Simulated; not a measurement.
# Cu_i (void) in SiC (P6_3mc), charge 0, part 2 of 2

Aim: the structure, spin and electronic states of Cu_i (void) in SiC (P6_3mc) with charge 0. The model is a cell of 108 host atoms with 1 Cu put in.

Plane-wave PAW DFT, r2SCAN; relaxation and single points of a defect supercell.

So far: The structure; Relaxation, r2SCAN.

## 2. Relaxation, r2SCAN (continued)

Level of this step: plane-wave PAW DFT, r2SCAN; relaxation of all atoms of a defect supercell; PAW set soft_1.

Relaxation path:

```csv
step,energy less that of the first step (eV),largest force component (eV/Å)
1,0.0000,5.6899
2,-4.4795,2.2777
3,-5.9622,0.6908
4,-6.0365,0.3028
5,-6.0455,0.2571
6,-6.0552,0.0246
7,-6.0554,0.0096
```

The atoms that moved most (Å, from the sites as typed, ahead of the random displacement, the mean shift of all atoms taken out):

```csv
atom,dx,dy,dz,length
Cu109,-0.005,0.005,-0.416,0.416
Si14,-0.006,0.115,-0.070,0.135
Si74,-0.101,-0.050,-0.070,0.133
Si2,0.071,-0.040,-0.075,0.111
C20,-0.081,0.048,-0.010,0.094
Si17,-0.051,0.029,0.072,0.092
C56,0.051,0.067,-0.012,0.085
Si53,0.038,0.038,0.066,0.084
```

The largest force component ends at 0.0096 eV/Å, within the tolerance of 0.02 eV/Å. The energy fell by 6.06 eV, counted from the randomly displaced start.

Neighbours of Cu109 at the end:

```csv
atom,distance (Å)
C56,1.936
C8,1.936
C20,1.941
Si2,2.236
Si14,2.251
Si74,2.252
Si53,2.322
Si5,2.324
Si17,2.324
```

## 3. Single point

The relaxed structure is kept and the sampling changed to a 2×2×2 shifted mesh. This run also reports how far each state near the gap is spread, and the spin density at the nuclei.

The sampling is now a 2×2×2 shifted mesh.

q0_M1.point/input.yaml reads:

```yaml
crystal:
  checkpoint: "../q0_M1.relax.run"
  host: checkpoint
basis:
  ecutwfc: 500
  xc_grid: 2
hamiltonian:
  xc: r2scan
  pseudopotentials: { kind: paw, paw: { folder: soft_1 } }
kpoints:
  mp_grid: { grid: [2, 2, 2], shift: [0.5, 0.5, 0.5] }
magnetization:
  spin_polarized: true
  initial_magnetization: 1
  spin_locking: { lock_magnetization: hard }
scf:
  occupations: { method: fermi_dirac, width: 0.01 }
  max_iter: 60
output:
  forces: true
  eigenvalues: true
  charged_corrections:
    epsilon: [7.09, 7.09, 7.35]
    static_epsilon: [10.43, 10.43, 10.95]
    defect_position: [0.111111, 0.222222, 0.437048]
  eigenstates: { localisation: true }
  populations: true
  efg: {}
  band_densities: [{ bands: [v1, v1] }, { bands: [c1, c1] }]
  write_density: true
  write_potential: true
  volumetric_format: npy
checkpoint:
  read: "../q0_M1.relax.run"
  write: "../q0_M1.point.run"
  compress: false
  write_wavefunctions: false
  write_every: 100000
```

Command:

```
$ dft run input.yaml --threads 4 --pin off --max-ram 15073MiB --backend cpu --events-out ev --progress --plain --runs-dir out
```

Numbers of over 12 decimals in the logs are rounded to 6 here.

The program printed:

```text
[...]
crystal.checkpoint: the structure is that of <dir>, a `relax` run, at its step 7: its result, under r2scan at a charge of 0 e; 109 atoms read, 0 with a starting moment; crystal.structure_sha256 for this input is
[...]
Crystal: 109 atoms, lattice volume = 1116.095 Å³
Basis set: ecut = 500 eV, 28399 PW (Γ), exchange–correlation on 144×144×240 points (8 copies of the dense FFT grid, shifted against one another)
Bands: 335, of which v1, the nominal top of the filled ones, is band 226 counted from 1 (225 counted from 0)
Symmetry: 1 space group operations
[...]
k-points: 4 of 8 (time reversal used)
[...]
Stability of the state it starts from, as read at its close in the collinear treatment: not read, because the mixer in use, unlike msr1, does not test its closes by its own steps (another_mixer); its run was given moments
Starting moments: Σ|m| = 1 μB on 109 of 109 sites; this step starts from the density that it was given
[...]
SCF iter  11: F=-54756.721477 eV  HF=-54756.721477 eV  |F-HF|=8.73e-9  |Δ(HF+E_count)|=   3.22e-8  Δρ=9.55e-7 (↑9.44e-7 ↓9.55e-7)  dr2=3.34e-8  dr2_τ=9.43e-11  dr2_m=3.08e-10  M=1.000 μB ∫|m|=1.103 μB  ethr=2.22e-11  ⟨swp⟩=14.9  Hψ=19418  notcnv=0
SCF 1 converged in 11 iterations: F = -54756.721477 eV  dr2 = 3.34e-8
[...]
this state was not tested for a lower state beside it, because the mixer in use, unlike msr1, does not test its closes by its own steps (another_mixer; see scf.mixing.algorithm and scf.lower_state_search)
SCF converged after 11 iterations
Magnetization: 1.0000 μB (226.0000 up, 225.0000 down)
Absolute magnetization: 1.1088 μB (∫|ρ↑−ρ↓|, with the PAW one-centre terms)
[...]
Per-site moments (μB) at R_I (Å): [(0.00141783, 0.776144), (0.00178833, 0.758672), (0.00436446, 0.775787), [... 106 left out ...]
Free energy (F): -54756.721477 eV
[...]
Internal energy: -54756.721355 eV  (E = F + TS)
E sigma→0 (E₀):  -54756.721416 eV
Entropy (-TS):   -0.000122 eV (-0.001 meV/atom)
Fermi energy:    12.176302 (↑ 12.221802, ↓ 10.908748) eV
[...]
--- Forces (eV/Å), atoms counted from 1 ---
  atom   1  Si    -0.00413640     0.00603150     0.02333574
  atom   2  Si     0.04773688    -0.02124300    -0.00584539
  [... 2 atoms left out ...]
  atom   5  Si     0.12701267    -0.08820637     0.14760531
  [... 2 atoms left out ...]
  atom   8  C      0.21269564    -0.00961066    -0.06491956
  [... 2 atoms left out ...]
  atom  11  C     -0.09123193     0.05044327    -0.12233242
  [... 5 atoms left out ...]
  atom  17  Si    -0.02899885     0.00985518     0.00256927
  [... 2 atoms left out ...]
  atom  20  C      0.14943119    -0.08387290    -0.03767983
  [... 2 atoms left out ...]
  atom  23  C     -0.06492915    -0.00518617    -0.06033092
  [... 29 atoms left out ...]
  atom  53  Si     0.14541860    -0.06883948     0.14880822
  [... 2 atoms left out ...]
  atom  56  C      0.10539368    -0.20701443    -0.06057707
  [... 26 atoms left out ...]
  atom  83  C     -0.02090171     0.07611750    -0.06253203
  [... 25 atoms left out ...]
  atom 109  Cu    -0.02849844     0.01250438     0.03937921
  max |Σ_I F_I| component: 3.04e-2 eV/Å
--- PAW observables at the nuclei: V_zz in 10²¹ V/m², potentials from the cell's mean, atoms counted from 1 ---
  [... 8 lines on atoms farther from the defect left out ...]
  atom   5  Si V_zz =    -2.385470   η = 0.7095   by run symmetry: allowed
            electrostatic potential = -1361.441337 V   contact ρ = 12850.534700 e/Å³   contact ρ_s (e/Å³): all electrons +0.025992, valence +0.027447
  [... 4 lines on atoms farther from the defect left out ...]
  atom   8  C  V_zz =    +0.309253   η = 0.8241   by run symmetry: allowed
[...]
atom  11  C  V_zz =    -0.354899   η = 0.5991   by run symmetry: allowed
[...]
atom  17  Si V_zz =    -2.475421   η = 0.6903   by run symmetry: allowed
[...]
atom  20  C  V_zz =    +0.312792   η = 0.6133   by run symmetry: allowed
[...]
atom  23  C  V_zz =    +0.283630   η = 0.8668   by run symmetry: allowed
[...]
atom  53  Si V_zz =    -2.398517   η = 0.7006   by run symmetry: allowed
[...]
atom  56  C  V_zz =    +0.308463   η = 0.8237   by run symmetry: allowed
[...]
atom  83  C  V_zz =    +0.285279   η = 0.8693   by run symmetry: allowed
[...]
atom 109  Cu V_zz =    +8.154498   η = 0.0169   by run symmetry: allowed
[...]
--- Band table (eV; the first three rows and the last of 8) ---
[...]
[... further k-points left out ...]
--- Löwdin populations: 109 sites ---
  site symbol       q [e]    m [muB]
     0     Si      2.9335     0.0063
     1     Si      3.0292     0.0137
  [... 2 atoms left out ...]
     4     Si      3.0506     0.0294
  [... 2 atoms left out ...]
     7      C      4.9967     0.0026
  [... 2 atoms left out ...]
    10      C      4.9592     0.0075
  [... 5 atoms left out ...]
    16     Si      3.0500     0.0287
  [... 2 atoms left out ...]
    19      C      4.9981     0.0049
  [... 2 atoms left out ...]
    22      C      4.9616     0.0051
  [... 29 atoms left out ...]
    52     Si      3.0509     0.0294
  [... 2 atoms left out ...]
    55      C      4.9967     0.0028
  [... 26 atoms left out ...]
    82      C      4.9615     0.0053
  [... 25 atoms left out ...]
   108     Cu     18.0454     0.0248
  spilling = 0.010341 (of n_electrons = 451.000000)
--- Band densities, each state counted as filled ---
  window                                       electrons  max residual (eV)  cut levels
  bands: [v1, v1]                    1.000000 + 1.000000             1.2e-4           0
  bands: [c1, c1]                    1.000000 + 1.000000             1.0e-4           0
```

Elapsed: 8.8 min, on 4 threads of Arm Neoverse V1, shared host; peak memory 9.3 GiB.

The column dr2 measures how far the density is from self-consistency, as an energy; F and HF (Harris–Foulkes) agree once it is small.

Under r2SCAN at a 2×2×2 shifted mesh the largest force component on this structure is 0.21 eV/Å, so it isn't at rest in these settings.

From eigenstates.tsv, first k-point; energies on the run's zero. The participation number counts the atoms that a state is spread over, of 109; bands count from 0.

```csv
spin,band,energy (eV),occupation,participation,largest share on,share
down,219,8.959,1.00,48.7,Cu109,0.07
down,220,9.074,1.00,61.6,Cu109,0.05
down,221,9.149,1.00,75.7,Cu109,0.04
down,222,9.191,1.00,64.1,Cu109,0.05
down,223,9.274,1.00,62.0,Cu109,0.06
down,224,9.384,1.00,73.9,Cu109,0.04
down,225,12.285,0.00,78.2,Cu109,0.05
down,226,12.422,0.00,94.3,Si28,0.02
down,227,12.675,0.00,91.8,Cu109,0.03
down,228,12.736,0.00,94.7,Si3,0.02
down,229,12.951,0.00,102.7,Cu109,0.02
up,220,9.067,1.00,61.7,Cu109,0.05
up,221,9.141,1.00,75.5,Cu109,0.04
up,222,9.184,1.00,64.0,Cu109,0.05
up,223,9.267,1.00,62.1,Cu109,0.06
up,224,9.377,1.00,73.7,Cu109,0.04
up,225,12.158,1.00,61.8,Cu109,0.07
up,226,12.396,0.00,95.8,Si28,0.02
up,227,12.612,0.00,84.0,Cu109,0.03
up,228,12.702,0.00,95.1,Si3,0.02
up,229,12.901,0.00,100.6,Cu109,0.02
up,230,13.349,0.00,86.2,Cu109,0.04
```

Under r2SCAN at the first k-point of a 2×2×2 shifted mesh, the highest filled state is spin up, spread over 62 of 109 atoms, and the lowest empty one, 0.13 eV above it, is spin down, spread over 78 of 109 atoms.

Löwdin populations of the atoms near the centre, and their excess over far atoms of the same element, which can also hold differences between inequivalent host sites (the log counts sites from 0):

```csv
atom,distance from the centre (Å),electrons,excess
Cu109,0.42,18.045,-
Si5,2.09,3.051,0.108
Si53,2.09,3.051,0.109
C8,2.09,4.997,0.017
C56,2.09,4.997,0.017
Si17,2.10,3.050,0.108
C20,2.10,4.998,0.019
C11,2.41,4.959,-0.020
```

The atoms' spheres hold 0.21 of the 1 μB, none over 0.01 μB.

Contact couplings A = (2/3) μ0 ge μB gN μN ρs / (2S h), for each element's most abundant magnetic isotope:

```csv
atom,isotope,distance from the centre (Å),contact spin density (e/Å³),A (MHz)
Cu109,63Cu,0.42,2.70,475.2
C59,13C,3.93,0.263,43.9
C107,13C,3.93,0.263,43.8
C95,13C,3.93,0.229,38.2
C9,13C,4.10,0.192,31.9
C11,13C,2.41,0.144,24.0
C58,13C,4.98,0.130,21.6
C106,13C,4.98,0.130,21.6
C83,13C,2.41,0.111,18.4
C94,13C,4.98,0.111,18.4
```

Spin density in the ac plane at fractional y = 0.222, through the centre, with atoms of Si and C and Cu within 0.45 Å of it.

Values in units of 1e-2 e/Å³, 13 rows by 16 columns, each cell a mean:
```
 0.0  0.0  0.0  0.1  0.1  0.0  0.0  0.0  0.0  0.0  0.0  0.0  0.0  0.0  0.0  0.0
 0.0  0.1  0.1  0.1  0.0  0.0  0.0  0.1  0.1  0.0  0.0  0.0  0.1  0.0  0.0  0.0
 0.0  0.0  0.0  0.1  0.1  0.1  0.0  0.0  0.0  0.0  0.0  0.0  0.0  0.0  0.1  0.0
 0.0  0.2  0.2  0.0  0.1  0.1  0.0  0.0  0.1  0.0  0.0  0.1  0.0  0.0  0.1  0.0
 0.1  0.1  0.1  0.0  0.1  0.1  0.0  0.0  0.1  0.2  0.2  0.1  0.0  0.0  0.1  0.2
 0.0  0.1  0.0  0.0  0.2  0.1  0.0  0.0  0.0  0.0  0.0  0.0  0.0  0.0  0.2  0.2
 1.4  2.4  2.3  1.2  0.1  0.2  0.2  0.2  0.3  0.1  0.1  0.3  0.2  0.3  0.2  0.1
 0.7 -1.0 -0.6  0.6  0.1  0.0  0.1  0.1  0.1  0.0  0.0  0.1  0.1  0.1  0.0  0.1
 0.3  0.3  0.4  0.3  0.0  0.0  0.1  0.1  0.1  0.0  0.0  0.1  0.1  0.1  0.0  0.0
 0.3  0.6  0.5  0.2  0.0  0.1  0.1  0.2  0.1  0.0  0.0  0.1  0.2  0.1  0.0  0.0
 0.1  0.1  0.1  0.0  0.0  0.1  0.1  0.1  0.1  0.0  0.0  0.1  0.1  0.0  0.0  0.0
 0.1  0.1  0.0  0.0  0.0  0.0  0.0  0.0  0.0  0.1  0.0  0.0  0.0  0.0  0.1  0.1
 0.0  0.1  0.2  0.1  0.0  0.0  0.0  0.0  0.1  0.0  0.0  0.1  0.1  0.0  0.0  0.0
```
Columns run along a (9.2 Å), rows up along c (15.1 Å). Atoms in or near the plane, at fractional coordinates: Si at (0.11, 0.83), Si at (0.11, 0.17), C at (0.11, 0.71), C at (0.11, 0.04), Si at (0.45, 0.83), Si at (0.45, 0.16), C at (0.45, 0.71), C at (0.45, 0.04), Si at (0.78, 0.83), Si at (0.78, 0.17), C at (0.78, 0.71), C at (0.78, 0.04), Cu at (0.11, 0.41).

Valence density in the ac plane at fractional y = 0.222, through the centre, with atoms of Si and C and Cu within 0.45 Å of it. It is the smooth field of the valence electrons, not physical close to the nuclei.

Ten steps, logarithmic in the rise over the least value, from '0' (0 e/Å³) to '9' (26 e/Å³), each cell a mean:
```
11111111111111111111111111
00000011100000011100000111
11111112111111112111111122
21101222221001222221011222
11111110111111110111111101
12332100012332100012321000
23443211123443211124443111
23333211123333211223332211
11111111111111111111111111
00000011100000011100000111
10000122210000122110001222
11000122210001122210001222
11221111100000111100000111
25996211100000011000000011
25996222110000122110001122
12232122210001122210001222
10000011110000111100000111
00000011100000011000000111
11111111111111111111111111
21101222221011222211012222
11111110111111110111111101
12332100012332100012321000
23443211123443211123432111
23333211123333211223332211
```
Columns run along a (9.2 Å), rows up along c (15.1 Å). Atoms in or near the plane, at fractional coordinates: Si at (0.11, 0.83), Si at (0.11, 0.17), C at (0.11, 0.71), C at (0.11, 0.04), Si at (0.45, 0.83), Si at (0.45, 0.16), C at (0.45, 0.71), C at (0.45, 0.04), Si at (0.78, 0.83), Si at (0.78, 0.17), C at (0.78, 0.71), C at (0.78, 0.04), Cu at (0.11, 0.41).

Electrostatic potential energy in the ac plane at fractional y = 0.222, through the centre, with atoms of Si and C and Cu within 0.45 Å of it. With pseudopotentials it is smooth inside the atoms' cores, unlike the true potential.

Values in eV, 13 rows by 16 columns, each cell a mean:
```
  9  11  11   9   6   8  11  11  10   6   7  10  11  11   8   5
  4  -9  -9   5   9   7  -7 -10  -1   9   9  -2 -10  -6   8   9
  0 -12 -12   2  11   6 -11 -11  -5  10  10  -7 -11 -11   7  11
  6 -21 -19   7   8   9 -12 -24   0   9   9  -2 -25 -10   9   9
  8   4   4   7   2   6   6   3   8   3   4   8   2   7   5   2
 11  13  13  11   8  10  13  13  12   9   9  12  13  12   9   8
  7   7   7   7   3   6  10  12   9   2   3   9  12  10   5   2
 -6 -32 -31  -2   9  11  13  13  12   9  10  12  13  12  10   9
  6  -1   0   6   2   6  11  12   8   1   3   9  12  10   5   3
 11   9   9  10   9  10   9   9  10   9  10  10   9   9  10  10
 -3 -15 -16   0   9   5 -15 -13  -9   8   8 -11 -13 -15   6   9
  6 -10  -9   7  12   9  -5 -12   1  11  11   0 -12  -4  10  12
  4 -24 -21   5   4   6 -14 -27  -1   5   5  -4 -28 -11   6   4
```
Columns run along a (9.2 Å; values clipped at the 3rd and 97th percentile), rows up along c (15.1 Å). Atoms in or near the plane, at fractional coordinates: Si at (0.11, 0.83), Si at (0.11, 0.17), C at (0.11, 0.71), C at (0.11, 0.04), Si at (0.45, 0.83), Si at (0.45, 0.16), C at (0.45, 0.71), C at (0.45, 0.04), Si at (0.78, 0.83), Si at (0.78, 0.17), C at (0.78, 0.71), C at (0.78, 0.04), Cu at (0.11, 0.41).

From the caveats of place-levels on the r2SCAN run of this state at a 2×2×2 shifted mesh, each cut to its opening words:

- charge 0 (1 μB): its alignment with the host at atomic sites is doubtful: the mean over the far sites moves by -0.0687 eV from their farther parts to their nearer, more than [...]
- charge 0 (1 μB): its sublattices stand up to 0.0269 Å off the host's, which by the two runs' forces adds about +0.02 eV to its energy against the host's, and moves the band [...]
- charge 0 (1 μB): flagged: stability check not made

## 4. Summary of results

* charge: 0
* total moment: 1.00 μB, locked in the input
* energy gained in the first finished relaxation of this state as set up: 6.06 eV, from the start as set up
* largest displacement from the places given at the start: 0.42 Å
* neighbours of Cu109: C 1.94, C 1.94, C 1.94, Si 2.24, Si 2.25, Si 2.25 Å
* highest filled state at the first k-point: spin up, spread over 62 of 109 atoms
* lowest empty state at the first k-point: 0.13 eV above it, spin down, spread over 78 of 109 atoms

At charge 0 the cell relaxes by 6.06 eV from its start (a figure that depends in part on that start) in its first finished relaxation; after the last one (r2SCAN) atoms stand up to 0.42 Å from the places given at the start; at the first k-point the highest filled state is spread over 62 of 109 atoms and the lowest empty one lies 0.13 eV above it. place-levels (r2SCAN) holds charge 0 at 1 μB, and puts (+1/0) at 2.40 eV above the valence top, with a gap of 2.37 eV. The energy fell by 6.055 eV from the randomly displaced start; against the sites as typed, Cu109 ends farthest off, by 0.42 Å, once the mean shift is taken out. Under r2SCAN the spin or a carrier reads as spread out; as far as it is, those hyperfine couplings shrink as the cell grows and aren't those of a centre alone. What this leaves open: r2SCAN makes the gap too small and tends to spread out bound carriers; force components of up to 0.21 eV/Å remain in a run at the final settings.

[Logs are printed without paths, hosts, clocks, repeated set-up lines and the standing remarks that a program may print on its own settings, such as how far it seeks lower states.]

[Hosts, paths, dates, database ids (printed as entryN), source tags and the programs' standing remarks are cut or masked in the printed files.]

[A defect's name tells the site on which it was built; relaxed atoms can leave that site.]

[For some hosts the program warned that the k-mesh of the response run may be too coarse for force constants and the static dielectric constant; such warnings are not shown here.]
